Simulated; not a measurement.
# Charge state +1 of Br_F in KMgF3 (Pm-3m)

One charge state (+1) of a substitutional impurity in KMgF3 (Pm-3m), run in a cell of 80 host atoms with 1 F taken out and 1 Br put in.

Program: an electronic-structure code. Level of theory: plane-wave PAW DFT, PBE; relaxation and single points of a defect supercell at fixed charge in a uniform background. Results are calculated unless marked as measured.

Most raw output is cut from this account.

## 1. Starting point

The cell holds 80 atoms: 16 K, 16 Mg, 47 F and 1 Br. Cell: a = 11.466 Å, b = 11.466 Å, c = 11.466 Å, α = 60.0°, β = 60.0°, γ = 60.0°. It derives from KMgF3 (space group Pm-3m). Nearest the centre at fractional (0.375, 0.625, 0.375): Br26 at 0.00 Å, Mg73 at 2.03 Å, Mg24 at 2.03 Å, F40 at 2.87 Å, K31 at 2.87 Å, K22 at 2.87 Å, F18 at 2.87 Å, F67 at 2.87 Å. The cell carries charge +1.

Structure file:

Known beforehand: the electronic dielectric constant, 2.07, and the static one, 7.24, computed on the host (DFPT, PBE).

The cell's shortest repeat is 11.5 Å.

Spin is on, and the cell's moment is fixed at 1 μB.

## 2. Geometry, PBE

Random displacements of about 0.05 Å break the site symmetry at the start, so that the relaxation can reach a distorted minimum if there is one. Forces are taken at the zone centre alone. The cell holds 1 electron fewer than the neutral one, with a uniform background that keeps it neutral on the whole. The electron count is odd, so at least one spin is unpaired; this run locks the moment at 1 μB.

File qp1_M1.relax/input.yaml:

```yaml
crystal:
  lattice:
    - [0.0, 4.05385588, 4.05385588]
    - [4.05385588, 0.0, 4.05385588]
    - [4.05385588, 4.05385588, 0.0]
  atoms:
    - { symbol: K, position: [0.25, 0.25, 0.25] }
    - { symbol: K, position: [0.75, 0.75, 0.75] }
    - { symbol: Mg, position: [0.0, 0.0, 0.0] }
    - { symbol: Mg, position: [0.5, 0.5, 0.5] }
    - { symbol: F, position: [0.25, 0.75, 0.25] }
    - { symbol: F, position: [0.75, 0.25, 0.75] }
    - { symbol: F, position: [0.25, 0.25, 0.75] }
    - { symbol: F, position: [0.75, 0.75, 0.25] }
    - { symbol: F, position: [0.25, 0.75, 0.75] }
    - { symbol: F, position: [0.75, 0.25, 0.25] }
  supercell: [2, 2, 2]
  defects: [{ substitution: { at: 25, symbol: Br } }]
total_charge: 1
basis:
  ecutwfc: 420
  xc_grid: 2
hamiltonian:
  xc: pbe
kpoints:
  mp_grid: { grid: [1, 1, 1] }
magnetization:
  spin_polarized: true
  initial_magnetization: 1
  spin_locking: { lock_magnetization: hard }
scf:
  occupations: { method: fixed }
  max_iter: 80
output:
  forces: true
  charged_corrections: { epsilon: 2.07, static_epsilon: 7.24 }
relax:
  f_tol: 0.02
  max_steps: 80
  random_displacement: { amplitude: 0.05, seed: 2245 }
checkpoint:
  write: "../qp1_M1.relax.run"
  compress: false
  write_wavefunctions: true
  write_every: 100000
```

Command:

```console
$ dft run input.yaml --threads 4 --pin off --max-ram 6594MiB --backend cpu --events-out ev --progress --plain --runs-dir out
```

Run time: 1.8 min. Hardware: 4 threads of Arm Neoverse V2, shared host; peak memory 2.3 GiB.

Residual by cycle:

cycle, log10 residual and a bar from the least value:
```
        1        2.2 ##############################
        8       -0.2 ########
       15       -0.8 ####
       23       -0.6 #####
       30       -0.7 #####
       37       -0.7 ####
       44       -0.7 #####
       51       -0.7 #####
       58       -0.8 ####
       66       -0.9 ###
       73       -1.2 
       80       -0.7 ####
```

The run stopped without converging, so none of its numbers is a property of the system.

After 80 cycles the residual stands at 0.19, against 0.21 at cycle 41 and a least value of 0.041. The cap of 80 cycles in the input ended the loop.

The program's message: “Error: did not converge after 80 iterations: dr2 = 1.88e-1 (threshold 1.00e-5), under the density mixer `msr1`, which `scf.mixing.algorithm: auto` chose by the deck's other keys (a typed `msr1` with ` …”

## 3. Geometry

Each atom starts 0.05 Å or so off its site in a random direction: a symmetric start keeps its symmetry, and would miss off-centre moves and Jahn–Teller distortions. Forces are taken at the zone centre alone. The cell holds 1 electron fewer than the neutral one, with a uniform background that keeps it neutral on the whole. The electron count is odd, so at least one spin is unpaired; this run locks the moment at 1 μB.

The mend: a small smearing, so that levels that cross can share an electron.

qp1_M1.relax_smeared/input.yaml, as its differences from qp1_M1.relax/input.yaml of step 2:

```diff
@@ -31,3 +31,3 @@
 scf:
-  occupations: { method: fixed }
+  occupations: { method: fermi_dirac, width: 0.01 }
   max_iter: 80
@@ -41,3 +41,3 @@
 checkpoint:
-  write: "../qp1_M1.relax.run"
+  write: "../qp1_M1.relax_smeared.run"
   compress: false
```

Elapsed: 3.3 min, on 4 threads; peak memory 2.7 GiB; 13 min of CPU time.

Relaxation path:

```tsv
step	energy less that of the first step (eV)	largest force component (eV/Å)
1	0.0000	9.7433
2	-2.9510	3.7090
3	-4.2052	0.5015
4	-4.2740	0.0670
5	-4.2762	0.0107
```

The atoms that moved most (Å, from the sites as typed, ahead of the random displacement, the mean shift of all atoms taken out):

```tsv
atom	dx	dy	dz	length
Mg24	-0.001	-0.410	-0.001	0.410
Mg73	0.001	0.410	0.002	0.410
F25	0.002	-0.229	0.001	0.229
F55	-0.001	0.229	-0.004	0.229
K61	-0.155	0.001	0.155	0.220
K22	0.155	0.001	0.154	0.219
K2	-0.155	-0.001	-0.155	0.219
K31	0.155	0.000	-0.154	0.218
```

The largest force component ends at 0.0107 eV/Å, within the tolerance of 0.02 eV/Å. The energy fell by 4.28 eV, counted from the randomly displaced start.

Neighbours of Br26 at the end:

```tsv
atom	distance (Å)
Mg24	2.437
Mg73	2.437
F28	2.969
F18	2.969
F27	2.972
F67	2.972
F49	2.973
F29	2.974
F30	2.975
F40	2.975
```

## 4. Single point on the relaxed structure

This run also reports how far each state near the gap is spread, and the spin density at the nuclei.

File qp1_M1.point/input.yaml:

```yaml
crystal:
  checkpoint: "../qp1_M1.relax_smeared.run"
  host: checkpoint
total_charge: 1
basis:
  ecutwfc: 420
  xc_grid: 2
hamiltonian:
  xc: pbe
kpoints:
  mp_grid: { grid: [1, 1, 1] }
magnetization:
  spin_polarized: true
  initial_magnetization: 1
  spin_locking: { lock_magnetization: hard }
scf:
  occupations: { method: fermi_dirac, width: 0.01 }
  max_iter: 80
output:
  forces: true
  eigenvalues: true
  charged_corrections:
    epsilon: 2.07
    static_epsilon: 7.24
    defect_position: [0.375, 0.625, 0.375]
  eigenstates: { localisation: true }
  populations: true
  efg: {}
checkpoint:
  read: "../qp1_M1.relax_smeared.run"
  write: "../qp1_M1.point.run"
  compress: false
  write_wavefunctions: false
  write_every: 100000
```

The job ended after 23 s (4 threads; peak memory 2.4 GiB).

From eigenstates.tsv, first k-point; energies on the run's zero. The participation number counts the atoms that a state is spread over, of 80; bands count from 0.

```tsv
spin	band	energy (eV)	occupation	participation	largest share on	share
down	314	2.528	1.00	16.4	F45	0.07
down	315	2.570	1.00	27.6	F50	0.05
down	316	2.583	1.00	28.2	F59	0.05
down	317	2.826	1.00	7.7	Br26	0.31
down	318	2.987	0.52	3.7	Br26	0.49
down	319	2.989	0.48	3.6	Br26	0.49
down	320	9.616	0.00	79.5	F15	0.01
down	321	11.831	0.00	38.7	F16	0.06
down	322	11.836	0.00	38.9	F46	0.06
down	323	11.877	0.00	37.5	F76	0.07
down	324	11.883	0.00	33.3	F15	0.08
up	314	2.524	1.00	16.7	F45	0.07
up	315	2.566	1.00	26.7	F50	0.05
up	316	2.578	1.00	27.3	F59	0.05
up	317	2.646	1.00	7.3	Br26	0.30
up	318	2.663	1.00	6.9	Br26	0.31
up	319	2.675	1.00	8.1	Br26	0.29
up	320	9.611	0.00	79.5	F15	0.01
up	321	11.822	0.00	38.7	F16	0.06
up	322	11.827	0.00	38.8	F46	0.06
up	323	11.863	0.00	37.4	F6	0.07
up	324	11.877	0.00	33.4	F15	0.08
```

Valence electrons by atom (Löwdin), nearest atoms first, with the excess over far atoms of the same element, which can also hold differences between inequivalent host sites (the log counts sites from 0):

```tsv
atom	distance from the centre (Å)	electrons	excess
Br26	0.00	7.159	-
Mg24	2.43	8.354	0.025
Mg73	2.44	8.354	0.025
F28	2.97	7.740	-0.030
F29	2.97	7.743	-0.027
F27	2.97	7.742	-0.028
F18	2.97	7.740	-0.030
F67	2.97	7.742	-0.028
```

The largest moments in the atoms' spheres: Br26 0.35, F18 0.05, F28 0.05, F27 0.05, F67 0.05, F49 0.04 μB.

Contact couplings A = (2/3) μ0 ge μB gN μN ρs / (2S h), for each element's most abundant magnetic isotope:

```tsv
atom	isotope	distance from the centre (Å)	contact spin density (e/Å³)	A (MHz)
Br26	79Br	0.00	-0.289	-48.2
F18	19F	2.97	0.0328	20.4
F28	19F	2.97	0.0327	20.4
F27	19F	2.97	0.0310	19.4
F67	19F	2.97	0.0309	19.3
F49	19F	2.98	0.0294	18.4
F29	19F	2.97	0.0294	18.3
F30	19F	2.98	0.0286	17.8
F40	19F	2.97	0.0286	17.8
F16	19F	5.73	0.00882	5.5
```

From the caveats of place-levels on the PBE run of this state at the zone centre alone, each cut to its opening words:

- charge +1 (1 μB): how wide its charge is, is not read beside other atoms or cores, and a band state would take no correction
- charge +1 (1 μB): its only k-point is the zone centre, where a defect's energies can be off by tenths of an eV or more
- charge +1 (1 μB): its alignment with the host at atomic sites is doubtful: the mean over the far sites moves by -0.0543 eV from their farther parts to their nearer, more than [...]
- charge +1 (1 μB): its displacements don't fall off away from the defect: farther atoms stand 0.058 Å off the host's places

## 5. Summary of results

```yaml
charge: +1
total_moment: 1.00 μB, locked in the input
energy_gained_in_the_first_finished_relaxation_of_this_state_as_set_up: 4.28 eV, from the randomly displaced start
largest_displacement_from_the_ideal_sites: 0.41 Å
neighbours_of_br26: Mg 2.44, Mg 2.44, F 2.97, F 2.97, F 2.97, F 2.97, F 2.97, F 2.97, F 2.97, F 2.98 Å
correction_by_place_levels_image_charge_and_alignment_pbe: 0.41 eV
move_of_br26_off_its_site: 0.00 Å
states_at_the_filling_edge: filled in part
largest_moment_in_an_atom_s_sphere: 0.35 μB on Br26
```

At charge +1 the cell relaxes by 4.28 eV from its start (a figure that depends in part on that start) in its first finished relaxation; after the last one (PBE) atoms stand up to 0.41 Å from the ideal sites. place-levels (PBE) holds charge +1 at 1 μB, and puts (+1/0) at 0.54 eV above the valence top, with a gap of 6.96 eV. The energy fell by 4.276 eV from the randomly displaced start; against the sites as typed, Mg24 ends farthest off, by 0.41 Å, once the mean shift is taken out. Under PBE at the zone centre alone, some levels at the filling edge are filled in part, under a smearing of 0.01 eV. Fixed occupations did not converge here, and a width of 0.01 eV did. Limits: sampling at the zone centre alone can move energies of charged and open-shell states by tenths of an eV or more in cells of this size; PBE makes the gap too small and tends to spread out bound carriers.

[Logs are printed without paths, hosts, clocks, repeated set-up lines and the standing remarks that a program may print on its own settings, such as how far it seeks lower states.]

[Hosts, paths, dates, database ids (printed as entryN), source tags and the programs' standing remarks are cut or masked in the printed files.]

[A defect's name tells the site on which it was built; relaxed atoms can leave that site.]

[For some hosts the program warned that the k-mesh of the response run may be too coarse for force constants and the static dielectric constant; such warnings are not shown here.]
